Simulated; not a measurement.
## TaSe2 (P6_3/mmc): cost and accuracy of phonon frequencies

Wanted: the same phonon run on TaSe2 (P6_3/mmc) at several levels of theory.

Calculated with an electronic-structure code; DFT PBEsol, scalar-relativistic, plane waves, PAW; PAW set soft_1, in the first sound run; inputs show where later runs differ.

**What experiment says.**

For TaSe2, 2H hexagonal (single crystal grown by chemical vapour transport, cleaved, 300 K), “Doping effects on charge density instability in non-centrosymmetric PbxTaSe2” (2015, arxiv:1505.00748) gives, by micro-Raman, 532 nm: Raman mode (E2g(1), in-plane Ta-Se stretching) 209 cm⁻¹; Raman mode (A1g, out-of-plane Se vibration) 236 cm⁻¹.

This is a report of a sequence of runs, with most program output left out.

### 1. Set-up

The structure is hexagonal, space group P6_3/mmc (No. 194). Conventional cell: a = 3.430 Å, b = 3.430 Å, c = 12.710 Å, α = 90.00°, β = 90.00°, γ = 120.00°. Nearest to Ta lie 6 Se at 2.60 Å. Se has 3 Ta at 2.60 Å nearest. Farther neighbours and most contacts between anions are not listed.

### 2. Relaxation

Harmonic phonons are second derivatives at a point where the forces vanish, and they are wanted at zero stress, so atoms and cell are relaxed first.

Contents of input.yaml:

```yaml
crystal:
  lattice:
    - [3.43, 0.0, 0.0]
    - [-1.715, 2.970467135, 0.0]
    - [0.0, 0.0, 12.71]
  atoms:
    - { symbol: Ta, position: [0.0, 0.0, 0.25] }
    - { symbol: Ta, position: [0.0, 0.0, 0.75] }
    - { symbol: Se, position: [0.3333333333, 0.6666666667, 0.118] }
    - { symbol: Se, position: [0.6666666667, 0.3333333333, 0.618] }
    - { symbol: Se, position: [0.3333333333, 0.6666666667, 0.382] }
    - { symbol: Se, position: [0.6666666667, 0.3333333333, 0.882] }
kpoints:
  mp_grid: { grid: [12, 12, 4] }
hamiltonian:
  xc: pbesol
  pseudopotentials: { kind: paw, paw: { folder: soft_1 }, xc_functional: pbe }
scf:
  occupations: { method: gaussian, width: 0.1 }
output:
  forces: true
  stress: true
  eigenvalues: true
relax:
  adjacent_minimum: "off"
  f_tol: 0.005
  max_steps: 80
  cell: { stress_tol: 0.05 }
```

Run with:

```sh
$ dft run input.yaml --threads 16 --pin off --max-ram 61440MiB --backend cuda --events-out ev --progress --plain --runs-dir out --max-vram 78GiB
```

The job ended after 5.8 s (1 × NVIDIA GB200 with 16 threads of Arm Neoverse V2, shared host; peak memory 1 GiB; 13 s of CPU time).

The steps of the relaxation:

| step | energy less that of the first step (eV) | largest force component (eV/Å) | pressure (GPa) | volume (Å³) |
| --- | --- | --- | --- | --- |
| 1 | 0.0000 | 0.1835 | -1.41 | 129.50 |
| 2 | 0.0054 | 0.2528 | 1.94 | 126.87 |
| 3 | -0.0072 | 0.0009 | -0.04 | 128.17 |
| 4 | -0.0072 | 0.0179 | 0.02 | 127.83 |
| 5 | -0.0073 | 0.0003 | 0.00 | 128.05 |
| 6 | -0.0071 | 0.0003 | 0.00 | 128.05 |

The log counts 1 steps on a newly chosen plane-wave basis, not all of them marked here; energy and pressure can jump at such steps. Relaxation steps 2, 4 were tried and not accepted.

Forces are held to the 24 operations that the run works with; a distortion that breaks them can't arise in this run.

| conventional cell, symmetrised | before | after | change |
| --- | --- | --- | --- |
| a (Å) | 3.430 | 3.417 | -0.4 % |
| b (Å) | 3.430 | 3.417 | -0.4 % |
| c (Å) | 12.710 | 12.662 | -0.4 % |
| volume (Å³/atom) | 21.58 | 21.34 | -1.1 % |

This step gave:

```yaml
pressure: -0.002136 GPa
volume_per_atom: 21.34 Å³
gap_on_the_k_mesh: 0 eV
```

In this step the volume went from 21.58 to 21.34 Å³/atom.

### 3. Relaxing to small forces for the phonons

Phonons need a cell at rest on their own settings, so the relaxation is repeated with tight tolerances on forces and stress on the k mesh and occupations of the first response run.

input.yaml, the sections that differ from step 2:

```yaml
crystal:
  lattice:
    - [3.4171403147, 0.0, 0.0]
    - [-1.7085701573, 2.9593303208, 0.0]
    - [0.0, 0.0, 12.6623908047]
  atoms:
    - { symbol: Ta, position: [0.0, 0.0, 0.25] }
    - { symbol: Ta, position: [0.0, 0.0, 0.75] }
    - { symbol: Se, position: [0.3333333333, 0.6666666667, 0.118130559] }
    - { symbol: Se, position: [0.6666666667, 0.3333333333, 0.618130559] }
    - { symbol: Se, position: [0.3333333333, 0.6666666667, 0.381869441] }
    - { symbol: Se, position: [0.6666666667, 0.3333333333, 0.881869441] }
scf:
  occupations: { method: methfessel_paxton, width: 0.2 }
relax:
  adjacent_minimum: "off"
  f_tol: 0.001
  max_steps: 60
  cell: { stress_tol: 0.01 }
# kpoints, hamiltonian, output: as in step 2
```

Elapsed: 4.3 s, on 1 × NVIDIA GB200 with 16 threads; peak memory 1.1 GiB.

Little changed from the start: no atom moved by 0.005 Å and no cell edge by 0.1 %.

This step gave:

| Property | Result |
| --- | --- |
| pressure | -0.001452 GPa |
| volume per atom | 21.32 Å³ |

The largest force component left is 0.68 meV/Å and the pressure is -0.001 GPa, within the tolerances set. The cell now holds 21.32 Å³/atom.

### 4. Phonons at this level, level PBEsol, PAW; PAW set soft 1

Phonons at the base level, against which the other rungs are read.

input.yaml, the sections that differ from step 3:

```yaml
crystal:
  lattice:
    - [3.4168759383, 0.0, 0.0]
    - [-1.7084379691, 2.9591013642, 0.0]
    - [0.0, 0.0, 12.6511924696]
  atoms:
    - { symbol: Ta, position: [0.0, 0.0, 0.25] }
    - { symbol: Ta, position: [0.0, 0.0, 0.75] }
    - { symbol: Se, position: [0.3333333333, 0.6666666667, 0.1179985061] }
    - { symbol: Se, position: [0.6666666667, 0.3333333333, 0.6179985061] }
    - { symbol: Se, position: [0.3333333333, 0.6666666667, 0.3820014939] }
    - { symbol: Se, position: [0.6666666667, 0.3333333333, 0.8820014939] }
output:
  eigenvalues: true
phonons:
  method: dfpt
# kpoints, hamiltonian, scf: as in step 3
# relax: removed
```

Run time: 5.4 s. Hardware: 1 × NVIDIA GB200 with 16 threads; peak memory 3.3 GiB.

This step gave:

```
sum-rule residual before enforcement                    : 5.36e-5 eV/Å²
point group                                             : 6/mmm
highest optical mode at the zone centre (no LO-TO term) : 266.6 cm⁻¹
lowest optical zone-centre mode                         : 20.9 cm⁻¹
```

Patterns of degenerate modes are one choice out of their space. Modes at Γ, with each element's share of the kinetic energy:

| mode | frequency (cm⁻¹) | symmetry | Ta % | Se % |
| --- | --- | --- | --- | --- |
| 1 | 0.0 | acoustic | 53 | 47 |
| 2 | 0.0 | acoustic | 53 | 47 |
| 3 | 0.0 | acoustic | 53 | 47 |
| 4 | 20.9 | E2g | 54 | 46 |
| 5 | 20.9 | E2g | 54 | 46 |
| 6 | 31.6 | B1g | 56 | 44 |
| 7 | 134.9 | E1g | 0 | 100 |
| 8 | 134.9 | E1g | 0 | 100 |
| 9 | 136.6 | E2u | 0 | 100 |
| 10 | 136.6 | E2u | 0 | 100 |
| 11 | 204.9 | E2g | 46 | 54 |
| 12 | 204.9 | E2g | 46 | 54 |
| 13 | 207.3 | E1u | 47 | 53 |
| 14 | 207.3 | E1u | 47 | 53 |
| 15 | 228.3 | B2u | 0 | 100 |
| 16 | 233.3 | A1g | 0 | 100 |
| 17 | 243.3 | A2u | 47 | 53 |
| 18 | 266.6 | B1g | 44 | 56 |

Displacements in mode 4 (20.9 cm⁻¹), the largest set to 1:
```
Ta1  1.00 -0.01  0.00
Ta2 -1.00  0.01  0.00
Se3  0.99 -0.01  0.00
Se4 -0.99  0.01  0.00
Se5  0.99 -0.01  0.00
Se6 -0.99  0.01  0.00
```

Displacements in mode 10 (136.6 cm⁻¹), the largest set to 1:
```
Ta1  0.00  0.00  0.00
Ta2  0.00  0.00  0.00
Se3 -1.00  0.00  0.00
Se4  1.00  0.00  0.00
Se5  1.00  0.00  0.00
Se6 -1.00  0.00  0.00
```

Acoustic zeros apart, the lowest mode solved is real, 20.9 cm⁻¹.

### 5. Relaxation at the next level

LDA is the simplest rung. It overbinds, so a smaller cell is to be expected. The cell is relaxed at this level first, starting from the base cell; the level goes from PBEsol, PAW; PAW set soft_1 to LDA, PAW; PAW set soft_1.

This step: DFT LDA, scalar-relativistic, plane waves, PAW; PAW set soft_1.

input.yaml: that of step 4 with these lines changed.

```diff
@@ -15,3 +15,3 @@
 hamiltonian:
-  xc: pbesol
+  xc: lda
   pseudopotentials: { kind: paw, paw: { folder: soft_1 }, xc_functional: pbe }
@@ -20,4 +20,9 @@
 output:
+  forces: true
+  stress: true
   eigenvalues: true
-phonons:
-  method: dfpt
+relax:
+  adjacent_minimum: "off"
+  f_tol: 0.001
+  max_steps: 60
+  cell: { stress_tol: 0.01 }
```

The job ended after 5.5 s (1 × NVIDIA GB200 with 16 threads; peak memory 1 GiB).

Relaxation path:

| step | energy less that of the first step (eV) | largest force component (eV/Å) | pressure (GPa) | volume (Å³) |
| --- | --- | --- | --- | --- |
| 1 | 0.0000 | 0.2165 | -2.69 | 127.91 |
| 2 | 0.0247 | 0.0956 | 3.84 | 116.64 |
| 3 | -0.0353 | 0.0274 | -0.47 | 123.66 |
| 4 | -0.0395 | 0.0049 | 0.29 | 120.98 |
| 5 | -0.0402 | 0.0019 | -0.01 | 121.95 |
| 6 | -0.0402 | 0.0002 | 0.00 | 121.85 |
| 7 | -0.0393 | 0.0004 | 0.00 | 121.85 |

The log counts 1 steps on a newly chosen plane-wave basis, not all of them marked here; energy and pressure can jump at such steps. Relaxation step 2 was tried and not accepted.

Forces are held to the 24 operations that the run works with; a distortion that breaks them can't arise in this run.

| conventional cell, symmetrised | before | after | change |
| --- | --- | --- | --- |
| a (Å) | 3.417 | 3.393 | -0.7 % |
| b (Å) | 3.417 | 3.393 | -0.7 % |
| c (Å) | 12.651 | 12.224 | -3.4 % |
| volume (Å³/atom) | 21.32 | 20.31 | -4.7 % |

The atoms that moved most (Å, as changes of fractional coordinates times the final cell):

| atom | dx | dy | dz | length |
| --- | --- | --- | --- | --- |
| Se4 | 0.000 | 0.000 | -0.046 | 0.046 |
| Se5 | 0.000 | 0.000 | 0.046 | 0.046 |
| Se6 | 0.000 | 0.000 | 0.046 | 0.046 |
| Se3 | 0.000 | 0.000 | -0.046 | 0.046 |

The relaxed structure:

```xyz
6
Lattice="3.3926 0.0000 0.0000 -1.6963 2.9380 0.0000 0.0000 0.0000 12.2242" Properties=species:S:1:pos:R:3 pbc="T T T"
Ta    0.0000    0.0000    3.0561
Ta    0.0000    0.0000    9.1682
Se    0.0000    1.9587    1.3969
Se    1.6963    0.9793    7.5090
Se    0.0000    1.9587    4.7152
Se    1.6963    0.9793   10.8274
```

This step gave:

- pressure: -0.001464 GPa
- volume per atom: 20.31 Å³

The volume is 20.31 Å³/atom, -4.7 % against the base level.

### 6. Phonons at this level, level LDA, PAW; PAW set soft 1

Phonons at this level's own cell.

input.yaml, the sections that differ from step 5:

```yaml
crystal:
  lattice:
    - [3.3925676007, 0.0, 0.0]
    - [-1.6962838003, 2.9380497263, 0.0]
    - [0.0, 0.0, 12.2242228968]
  atoms:
    - { symbol: Ta, position: [0.0, 0.0, 0.25] }
    - { symbol: Ta, position: [0.0, 0.0, 0.75] }
    - { symbol: Se, position: [0.3333333333, 0.6666666667, 0.1142705438] }
    - { symbol: Se, position: [0.6666666667, 0.3333333333, 0.6142705438] }
    - { symbol: Se, position: [0.3333333333, 0.6666666667, 0.3857294562] }
    - { symbol: Se, position: [0.6666666667, 0.3333333333, 0.8857294562] }
output:
  eigenvalues: true
phonons:
  method: dfpt
# kpoints, hamiltonian, scf: as in step 5
# relax: removed
```

Elapsed: 5 s, on 1 × NVIDIA GB200 with 16 threads; peak memory 3.2 GiB.

Numbers from this step:

| Quantity | Value |
| --- | --- |
| sum-rule residual before enforcement | 3.43e-5 eV/Å² |
| highest optical mode at the zone centre (no LO-TO term) | 272.1 cm⁻¹ |
| lowest optical zone-centre mode | 26.55 cm⁻¹ |

The highest optical mode at the zone centre (no LO-TO term) is 272.1 cm⁻¹, +5.5 cm⁻¹ against the base run, at a volume -4.7 % from the base. Acoustic zeros apart, the lowest mode solved is real, 26.6 cm⁻¹.

### 7. What came out

| Quantity | Value |
| --- | --- |
| highest optical mode at the zone centre (no LO-TO term), PBEsol, PAW; PAW set soft_1 | 267 cm⁻¹ |
| highest optical mode at the zone centre (no LO-TO term), LDA, PAW; PAW set soft_1 | 272 cm⁻¹ |

In words: Across the rungs the highest optical mode at the zone centre (no LO-TO term) spans 267 cm⁻¹ (PBEsol, PAW; PAW set soft_1) to 272 cm⁻¹ (LDA, PAW; PAW set soft_1), a spread of 2.0 % of the base value, while the cell spans 20.31 (LDA, PAW; PAW set soft_1) to 21.32 Å³/atom (PBEsol, PAW; PAW set soft_1). The lowest optical mode at Γ spans 21 cm⁻¹ (PBEsol, PAW; PAW set soft_1) to 27 cm⁻¹ (LDA, PAW; PAW set soft_1). Magnetic starts were tried first and their moments did not last, so the runs shown are non-magnetic; if the real compound is magnetic, its cell and modes can differ much. With no gap, or one that is small against the smearing, the frequencies hang on the k mesh and the smearing, most of all near Kohn anomalies. Spin-orbit coupling is left out, which can matter for the heavy elements here. The PAW files were made for PBE and serve the other functionals too. These are harmonic frequencies at zero temperature: anharmonic shifts, linewidths and thermal expansion are left out.

Calculation against experiment:

```
                                   quantity  measured  PBEsol, PAW; PAW set soft_1  LDA, PAW; PAW set soft_1
Raman mode, E2g(1), in-plane Ta-Se … (cm⁻¹)       209                 205 (-2.0 %)              208 (-0.3 %)
  Raman mode, A1g, out-of-plane Se … (cm⁻¹)       236                 233 (-1.2 %)              237 (+0.4 %)
```

Measured values from arxiv:1505.00748 (2015).

How well it matches: For the Raman mode, of the levels listed nearest comes LDA, PAW; PAW set soft_1 (-0.3 %, good agreement) and farthest PBEsol, PAW; PAW set soft_1 (-2.0 %, good agreement). For the Raman mode, of the levels listed nearest comes LDA, PAW; PAW set soft_1 (+0.4 %, good agreement) and farthest PBEsol, PAW; PAW set soft_1 (-1.2 %, good agreement). The grades are ours: good and fair within 3 and 7 % for the Raman mode. For Raman mode the calculation has a static lattice, without zero-point motion or thermal expansion (measured at up to 300 K).

[Logs are printed without paths, hosts, clocks, repeated set-up lines and the standing remarks that a program may print on its own settings, such as how far it seeks lower states.]

[Hosts, paths, dates, database ids (printed as entryN), source tags and the programs' standing remarks are cut or masked in the printed files.]
